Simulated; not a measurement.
# The Ewald energy of rock-salt HfN from ion spheres and a Madelung sum

A plane-wave calculation of hafnium nitride builds its total energy from large terms of opposite sign. One of them, the Ewald term, depends only on the positions and charges of the pseudo-ions, so it can be estimated without solving for any electron. Such an estimate checks the charges, the volume and the convention behind a printed energy, and shows how strongly this term alone pulls the crystal together.

## What the Ewald term contains

In a periodic crystal the ion-ion, ion-electron and electron-electron energies each diverge at zero wave vector, $G=0$. The divergences cancel in a neutral cell, and the code drops them. For the ions this amounts to placing the point charges in a uniform background of opposite charge. The departure of the pseudopotential from a point-charge potential near the nucleus leaves a finite $G=0$ contribution, which is counted separately and is not part of the energy sought here.

| quantity | symbol | value | unit | origin |
| --- | --- | --- | --- | --- |
| volume an atom | $V_a$ | 11.586 | Å³ | computed [1] |
| valence charge of the Hf pseudo-ion | $Z_1$ | 26 | e | property of the data set used in the run |
| valence charge of the N pseudo-ion | $Z_2$ | 5 | e | property of the data set used in the run |

[1] Computed: unnamed code, plane-wave PAW DFT, r2SCAN; relaxation of a reference phase for chemical potentials.

Constants: $e^2/4\pi\varepsilon_0$ = 14.4 eV Å; 160.22 GPa per eV/Å³.

The volume comes from this run:

The runs behind the computed values (settings):

| task | program | k mesh | cutoff | occupations | volume an atom (Å³) |
| --- | --- | --- | --- | --- | --- |
| relaxation | unnamed code | 15×15×15 | 500 eV | fermi-dirac 0.05 eV | 11.586 |

## Splitting the charges

The Hf and N sites of rock salt together form a simple cubic array with spacing $r_0$ and volume $V_a=r_0^3$ an atom. With $Z$ counted in units of $e$, the charges are $\bar Z\pm\Delta$, where

$$\bar Z=\frac{Z_1+Z_2}{2}=\frac{26+5}{2}=15.50,\qquad \Delta=\frac{|Z_1-Z_2|}{2}=\frac{26-5}{2}=10.50 .$$

The array is thus a lattice of equal charges $\bar Z$ in the background, plus a neutral rock-salt lattice of charges $\pm\Delta$. The first lattice produces the same potential at every site, because all sites of the array are equivalent. Charges $\pm\Delta$ in equal numbers gain nothing from a common potential, so the cross term vanishes and the two energies add. The split is exact.

## The equal charges: a neutral sphere

The cell around each charge $\bar Z$ is now replaced by a sphere of the same volume. This is the main approximation. Its radius is

$$r_s=\left(\frac{3V_a}{4\pi}\right)^{1/3}=\left(\frac{3\times11.586\ \text{Å}^3}{4\pi}\right)^{1/3}=1.4037\ \text{Å}.$$

Each sphere holds one ion and an equal amount of background charge. It is neutral and has no field outside, so the spheres are taken not to interact. Two terms remain. The potential at the centre of a uniformly charged sphere gives the attraction

$$E_1=-\frac32\,\frac{\bar Z^2e^2}{4\pi\varepsilon_0 r_s}=-1.5\times\frac{15.50^2\times14.4\ \text{eV Å}}{1.4037\ \text{Å}}=-3696.9\ \text{eV},$$

and the background in the sphere repels itself with

$$E_2=+\frac35\,\frac{\bar Z^2e^2}{4\pi\varepsilon_0 r_s}=0.6\times\frac{15.50^2\times14.4\ \text{eV Å}}{1.4037\ \text{Å}}=1478.8\ \text{eV}.$$

Together they carry the coefficient $-\tfrac{9}{10}$.

## The alternating charges: a Madelung sum

The nearest-neighbour distance is

$$r_0=V_a^{1/3}=(11.586\ \text{Å}^3)^{1/3}=2.263\ \text{Å}.$$

For the lattice of $\pm\Delta$, the ions around a central one are summed over a cube of half-edge $2r_0$. Ions on its faces, edges and corners count by the fraction that lies inside, which makes the cube neutral. Opposite charges enter with a plus sign, and each term is sign × number × weight divided by the distance in units of $r_0$.

Evjen sum over the neutral cube of half-edge 2r₀: ions on faces, edges and corners count ½, ¼, ⅛; term = sign × number × weight/distance (pure mathematics):

| shell | number | weight | sign | distance/r₀ | term |
| --- | --- | --- | --- | --- | --- |
| (1,0,0) | 6 | 1 | 1 | 1.000 | 6.000 |
| (1,1,0) | 12 | 1 | −1 | 1.414 | −8.485 |
| (1,1,1) | 8 | 1 | 1 | 1.732 | 4.619 |
| (2,0,0) | 6 | 0.5000 | −1 | 2.000 | −1.500 |
| (2,1,0) | 24 | 0.5000 | 1 | 2.236 | 5.367 |
| (2,1,1) | 24 | 0.5000 | −1 | 2.449 | −4.899 |
| (2,2,0) | 12 | 0.2500 | −1 | 2.828 | −1.061 |
| (2,2,1) | 24 | 0.2500 | 1 | 3.000 | 2.000 |
| (2,2,2) | 8 | 0.1250 | −1 | 3.464 | −0.2887 |

The last column adds up to $\alpha_M=1.752$. The converged lattice sum lies a quarter of a per cent lower. The energy of a pair is $-\alpha_M\Delta^2e^2/(4\pi\varepsilon_0r_0)$, and half of it belongs to each atom:

$$E_3=-\frac{\alpha_M}{2}\,\frac{\Delta^2e^2}{4\pi\varepsilon_0r_0}=-0.5\times1.752\times\frac{10.50^2\times14.4\ \text{eV Å}}{2.263\ \text{Å}}=-614.55\ \text{eV}.$$

## Energy and pressure

The electrostatic energy an atom is

$$E=E_1+E_2+E_3=-3696.9+1478.8-614.55=-2832.7\ \text{eV}.$$

The energy of the two-atom cell is twice this.

At fixed charges every part of $E$ varies as $V^{-1/3}$, so $P=-dE/dV=E/3V$. With 1 eV/Å³ = 160.22 GPa,

$$P=\frac{E}{3V_a}=\frac{-2832.7\ \text{eV}}{3\times11.586\ \text{Å}^3}\times160.22\ \frac{\text{GPa}}{\text{eV/Å}^3}=-13060\ \text{GPa}.$$

The negative sign means that this term pulls the crystal inward. At the equilibrium volume the remaining terms of the total energy must push outward equally hard.

Neither number is a property of HfN alone. The energy is quadratic in the pseudo-ion charges, and a Hf data set with fewer electrons in the valence would give a much smaller value for the same crystal. Nor is $E$ a binding energy, which is only several eV an atom.

## Which way the sphere errs

The sign of the sphere's error can be proved. Write $u=\bar Z^2e^2/(4\pi\varepsilon_0r_s)$ and spread each charge $\bar Z$ into a uniform ball of radius $r_s$. This adds to the energy an atom

- the self-energy of the ball, $+\tfrac35u$;
- a change in the ion-background energy, $+\tfrac{3}{10}u$, from averaging the background potential over the ball;
- a change $-\delta$ in the repulsion between balls, with $\delta\ge0$. It is not zero here, since $r_s$ exceeds half of $r_0$ and neighbouring balls overlap.

The result is the field energy $W$ of a smooth charge distribution, which cannot be negative. The energy of the point charges is therefore

$$E_{\text{point}}=-\frac{9}{10}u+W+\delta\;\ge\;-\frac{9}{10}u .$$

The sphere makes the energy too negative. As to the size, the full lattice sum for a simple cubic array is known to have a coefficient of roughly $-0.88$ in place of $-0.90$. With $u$ near $2.5\times10^3$ eV, the difference is about 50 eV an atom. The short Madelung sum errs in the same direction, by only 1 to 2 eV.

The volume adds no doubt to a comparison with the Ewald sum of the same run, because both use the same cell.

## Committed value

The electrostatic energy is committed at **−2833 eV an atom**, with a one-sided error bar of **+70 eV and −0 eV**. The Ewald sum should be less negative than the committed value, most likely by about 50 eV. That shift rests on a rough coefficient not derived here, so it is kept in the error bar and not applied to the value. The pressure carries the same relative error: its magnitude may be too large by up to some 300 GPa.

## The bar held, with the value at its edge

| quantity | this estimate | held against | unit | estimate less reference |
| --- | --- | --- | --- | --- |
| electrostatic energy an atom, against the Ewald sum of the run | −2832.7 | −2782.0 (a) | eV | −51 (−1.8 %) |

(a) Full calculation, as in [1].

The reference is the exact lattice sum for the same charges in the same cell, so the comparison tests the sphere model and not the density functional. The starting structure of the run came from the Materials Project.

The bar held: the Ewald sum is 51 eV an atom less negative than the estimate, on the predicted side and close to the predicted shift. The committed value was nevertheless a poor choice. It stood at the end of its own bar, where the argument had already shown that the true energy could not be lower, and the expected correction was left unapplied.

Nearly all of the miss comes from replacing the cubic cell by a sphere. This makes the uniform part, $E_1+E_2=-2218.1$ eV, too negative by about two per cent, or nearly 50 eV. The short Madelung sum supplies the remaining 1 to 2 eV. Both errors have the same sign, so the agreement doesn't rest on a cancellation.

The opening claimed that such an estimate checks the charges and the volume. For the charges that is true: one electron more or fewer in the Hf valence would move the energy by about 200 eV an atom. For the volume it was too strong. Since $E\propto V^{-1/3}$, an error of one per cent in the volume moves the energy by only about 9 eV, and the miss of the model would hide a volume error of some five per cent.

## What limits the estimate

No item of the data limits the accuracy; the sphere's coefficient $\tfrac{9}{10}$ does. The uniform part is proportional to it and to $\bar Z^2/r_s$, so an error of one per cent in the coefficient shifts the result by about 22 eV an atom. The sphere does better where the cell around each ion is rounder than a cube, and worse where it is elongated or flat.

The model can't rank crystal structures. Even half a per cent of this term, about 14 eV an atom, is far larger than the energy differences between them, which is why a plane-wave code needs the exact sum.

The pressure has the same relative error as the energy. Most of its inward pull is cancelled by the Hartree and ion-electron terms, because the electrons gather around the ions and screen their charges. The kinetic and exchange-correlation energies balance the rest.

The run (cell relaxation, r2SCAN, HfN, 2 atoms, k-mesh 15×15×15, cutoff 500 eV) took 6.3 s on 4 threads of Arm Neoverse V1, shared host.
